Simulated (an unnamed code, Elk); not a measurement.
# SnSe (model structure): what the settings do to the optical spectrum

How far do the settings move the optical read-outs of SnSe (model structure)? The cell was made here by substitution or stacking, whether or not such a phase is known. The cell is first relaxed with the unnamed code.

Method: DFT, PBE, all-electron APW+lo, Dirac cores, scalar-relativistic bands, independent-particle optical response without local fields, in Elk 11.2.3 (patched build).

This is a report of a sequence of runs, with most program output left out.

**1. The structure**

The cell holds 4 atoms: 2 Sn and 2 Se. Cell: a = 4.692 Å, b = 4.092 Å, c = 29.764 Å, α = 90.0°, β = 90.0°, γ = 90.0°. All Ge replaced by Sn in a single layer of GeSe. Vacuum lies along c. The height across the vacuum is the one that the program set for its solve, not the one typed.

**2. Relaxation**

Spectra hang on bond lengths, so the cell is first brought to its minimum.

This step: DFT, PBE, plane-wave PAW, default files, scalar-relativistic, relaxation (unnamed code).

Contents of input.yaml:

```yaml
crystal:
  lattice:
    - [4.692075, 0.0, 0.0]
    - [0.0, 4.092175, 0.0]
    - [0.0, 0.0, 18.78382]
  atoms:
    - { symbol: Sn, position: [0.891, 0.0, 0.57938127] }
    - { symbol: Sn, position: [0.391, 0.5, 0.42061873] }
    - { symbol: Se, position: [0.0, 0.0, 0.43723341] }
    - { symbol: Se, position: [0.5, 0.5, 0.56276659] }
  periodic: [true, true, false]
kpoints:
  mp_grid: { grid: [5, 6, 1] }
scf:
  occupations: { method: fermi_dirac, width: 0.05 }
hamiltonian:
  xc: pbe
output:
  forces: true
  stress: true
relax:
  f_tol: 0.02
  max_steps: 50
  cell: {}
```

On the command line:

```console
$ dft run input.yaml --threads 2 --pin off --max-ram 5120MiB --backend cpu --events-out ev --progress --plain --runs-dir out
```

The job ended after 44 s (2 threads of Intel Xeon 6975P-C (Granite Rapids), shared host; peak memory 0.81 GiB; 86 s of CPU time).

With the open boundary the program solves in a cell lengthened to 29.8 Å along the normal; volumes below are of that cell.

The steps of the relaxation:

```
step  energy less that of the first step (eV)  largest force component (eV/Å)  volume (Å³)
   1                                   0.0000                          0.2218       571.50
   2                                  -0.0290                          0.1982       578.11
   3                                  -0.0016                          0.2064       582.04
   4                                  -0.0441                          0.0317       578.17
   5                                  -0.0581                          0.0420       571.18
   6                                  -0.0646                          0.0429       560.09
   7                                  -0.0661                          0.0080       564.17
   8                                  -0.0663                          0.0020       563.58
  9*                                  -0.0662                          0.0020       563.58
```

Relaxation steps marked * repeat the geometry before them on a plane-wave basis chosen anew for their cell, so energy and pressure can jump there. Relaxation step 3 was tried and not accepted.

Forces are held to the 4 operations that the run works with; a distortion that breaks them can't arise in this run.

```
cell as run  before  after  change
      a (Å)   4.692  4.415  -5.9 %
      b (Å)   4.092  4.289  +4.8 %
```

The atoms that moved most (Å, along periodic axes as changes of fractional coordinates times the final cell, across vacuum about the mean position):

```
atom      dx     dy      dz  length
 Se3  -0.113  0.000  -0.159   0.195
 Se4  -0.113  0.000   0.159   0.195
 Sn2   0.113  0.000   0.113   0.160
 Sn1   0.113  0.000  -0.113   0.160
```

Final coordinates:

```xyz
4
Lattice="4.4146 0.0000 0.0000 0.0000 4.2891 0.0000 0.0000 0.0000 29.7643" Properties=species:S:1:pos:R:3
Sn    4.0466    0.0000   10.7697
Sn    1.8393    2.1446    8.0141
Se   -0.1132    0.0000    8.0544
Se    2.0941    2.1446   10.7294
```

The relaxation ends with a largest force component of 0.0020 eV/Å.

**3. Ground state**

The self-consistent density comes first; it also tells whether there is a gap, which decides the occupations and the need for a Drude term.

This step: DFT, PBE, all-electron APW+lo, Dirac cores, scalar-relativistic bands, ground state (Elk 11.2.3 (patched build)).

The cell differs from the one that the last finished run ended in (c 29.764 → 18.784 Å).

Contents of elk.in:

```
tasks
  0
  120

xctype
  20

nempty
  12

lorbcnd
  .true.

rgkmax
  7.0

swidth
  0.0018375

maxscl
  100

epsengy
  1e-05

sppath
  './'

avec
  8.342425994435 0.000000000000 0.000000000000
  0.000000000000 8.105286446635 0.000000000000
  0.000000000000 0.000000000000 35.496275374268

atoms
  2
  'Sn.in'
  2
  0.916633929700 0.000000000000 0.573350775700   0.000 0.000 0.000
  0.416633929700 0.500000000000 0.426649224300   0.000 0.000 0.000
  'Se.in'
  2
  0.974366070300 1.000000000000 0.428793361400   0.000 0.000 0.000
  0.474366070300 0.500000000000 0.571206638600   0.000 0.000 0.000

ngridk
  7 8 1

vkloff
  0.5000 0.5000 0.0000
```

On the command line:

```console
$ OMP_NUM_THREADS=2 elk
```

Numbers from this step:

* total energy: -17219 Ha
* Fermi energy: -1.040 eV
* DOS at the Fermi level: 3.85e-6 states/eV/cell
* gap on the k-mesh: 1.471 eV
* direct gap on the mesh: 1.526 eV

There is a gap, 1.47 eV on this mesh (points off the mesh can give less), so no carriers' term is needed.

**4. Independent particles**

The spectrum is a sum over vertical transitions between filled and empty bands at the fixed density, so many empty bands are needed.

This step: DFT, PBE, all-electron APW+lo, Dirac cores, scalar-relativistic bands, independent-particle optical response without local fields (Elk 11.2.3 (patched build)).

elk.in: that of step 3 with these lines changed.

```diff
@@ -1,4 +1,7 @@
 tasks
-  0
-  120
+  121
+
+optcomp
+  1 1
+  3 3
 
@@ -17,9 +20,7 @@
 swidth
-  0.0018375
+  0.0036749
 
-maxscl
-  100
-
-epsengy
-  1e-05
+wplot
+  400 100 0
+  0.0 0.91873
```

On the command line:

```console
$ OMP_NUM_THREADS=2 elk
```

Numbers from this step:

```
static polarisability along x : 10.44 Å
```

The absorbance of the free sheet, E ∥ x has structure finer than the step of the table below, so its rows give means over 0.5 eV, whole bins alone (the curve runs from 0 to 15.4 eV). Peaks (eV: height): 1.56: 14.8, 2.00: 29.5, 3.19: 21.6, 4.19: 11.6, 6.50: 10.4, 7.69: 10.1.

Sum at mesh points, not converged in k; values under the direct gap are tails of Lorentzian lines. Table of absorbance of the free sheet, E ∥ x by photon energy; means over each step:

photon energy (eV), absorbance of the free sheet, E ∥ x (%) and a bar:
```
      0.5        0.1 
      1.0        0.8 #
      1.5        9.1 ##############
      2.0       18.8 ##############################
      2.5       13.1 #####################
      3.0       18.7 ##############################
      3.5       11.9 ###################
      4.0        9.2 ###############
      4.5        6.7 ###########
      5.0        6.3 ##########
      5.5        6.0 #########
      6.0        5.1 ########
      6.5        8.0 #############
      7.0        5.7 #########
      7.5        8.7 ##############
      8.0        8.6 ##############
      8.5        7.2 ###########
      9.0        6.2 ##########
      9.5        4.7 #######
     10.0        4.4 #######
     10.5        4.0 ######
     11.0        4.0 ######
     11.5        3.4 #####
     12.0        2.9 ####
     12.5        2.4 ####
     13.0        2.3 ###
     13.5        2.2 ###
     14.0        2.1 ###
     14.5        1.9 ###
     15.0        2.0 ###
```

**5. RPA with local fields**

Local fields let the induced charge screen the field inside the cell, which as a rule lowers ε, most along directions where the density is uneven.

This step: DFT, PBE, all-electron APW+lo, Dirac cores, scalar-relativistic bands, RPA, optical limit (Elk 11.2.3 (patched build)).

elk.in: that of step 4 with these lines changed.

```diff
@@ -1,3 +1,9 @@
 tasks
-  121
+  320
+
+fxctype
+  1
+
+gmaxrf
+  2
```

On the command line:

```console
$ OMP_NUM_THREADS=2 elk
```

The run was cut off at its time limit.

**6. Broadening, 0.05 eV**

Only the lines' width or shape changes, not the transitions.

This step: DFT, PBE, all-electron APW+lo, Dirac cores, scalar-relativistic bands, independent-particle optical response without local fields (Elk 11.2.3 (patched build)).

elk.in: that of step 5 with these lines changed.

```diff
@@ -1,9 +1,3 @@
 tasks
-  320
-
-fxctype
-  1
-
-gmaxrf
-  2
+  121
 
@@ -26,3 +20,3 @@
 swidth
-  0.0036749
+  0.0018375
```

On the command line:

```console
$ OMP_NUM_THREADS=2 elk
```

Numbers from this step:

* static polarisability along x: 10.46 Å

The absorbance of the free sheet has structure finer than the step of the table below, so its rows give means over 0.5 eV, whole bins alone (the curve runs from 0 to 15.4 eV). Peaks (eV: height): base run 1.56: 14.8, 2.00: 29.5, 3.19: 21.6, 4.19: 11.6, 6.50: 10.4, 7.69: 10.1; broadening, 0.05 eV 1.56: 20.6, 2.00: 38.5, 2.50: 17.8, 2.75: 23.8, 3.25: 26.4, 4.25: 14.4, 6.50: 14.7.

The runs together. Absorbance of the free sheet against photon energy; means over each step:

```
photon energy (eV)  base run (%)  broadening, 0.05 eV (%)
               0.5         0.100                   0.0505
               1.0         0.777                    0.403
               1.5          9.09                     9.03
               2.0          18.8                     18.3
               2.5          13.1                     12.2
               3.0          18.7                     19.6
               3.5          11.9                     11.1
               4.0          9.23                     9.34
               4.5          6.66                     6.00
               5.0          6.33                     6.25
               5.5          5.98                     5.92
               6.0          5.08                     4.77
               6.5          8.02                     8.38
               7.0          5.73                     5.12
               7.5          8.66                     8.95
               8.0          8.59                     8.61
               8.5          7.19                     7.22
               9.0          6.22                     6.13
               9.5          4.74                     4.70
              10.0          4.44                     4.42
              10.5          4.02                     3.92
              11.0          3.97                     3.93
              11.5          3.38                     3.36
              12.0          2.87                     2.87
              12.5          2.44                     2.34
              13.0          2.27                     2.19
              13.5          2.18                     2.17
              14.0          2.06                     2.03
              14.5          1.85                     1.78
              15.0          2.00                     2.01
```

The static polarisability hardly moves (10.44 to 10.46 Å).

**7. Results**

```
static polarisability along x : 10.4 Å
```

**Reading.** The static polarisability changes by under 1 % in “broadening, 0.05 eV”. On the mesh the gap is 1.47 eV and the least direct gap 1.53 eV, so on this mesh the band edges lie at different points. Excitons and phonon-assisted transitions are missing, and so are local fields; PBE gaps are as a rule too small, which pulls the onset down and the polarisability up. Spin-orbit coupling is left out although heavy atoms are present. The curves end at 15 eV, about where the summed bands run out. In the base run the cell is 18.8 Å high, and the in-plane polarisability is (ε − 1) times that height over 4π; a run in another cell uses its own height. In the base run the sum runs over mesh points 0.20 Å⁻¹ apart with no interpolation, so peaks are partly noise of the mesh and static values carry its error. The mesh is shifted off Γ, so gaps read from it can miss the band edges. Besides steps told in other documents, this task had 4 steps that ran out of time; those not told in a step above aren't shown.

[Machine, clock and banner lines and Python warnings are left out of the logs.]

[Logs are printed without paths, hosts, clocks, repeated set-up lines and the standing remarks that a program may print on its own settings, such as how far it seeks lower states.]

[Hosts, paths, dates, database ids (printed as entryN), source tags and the programs' standing remarks are cut or masked in the printed files.]
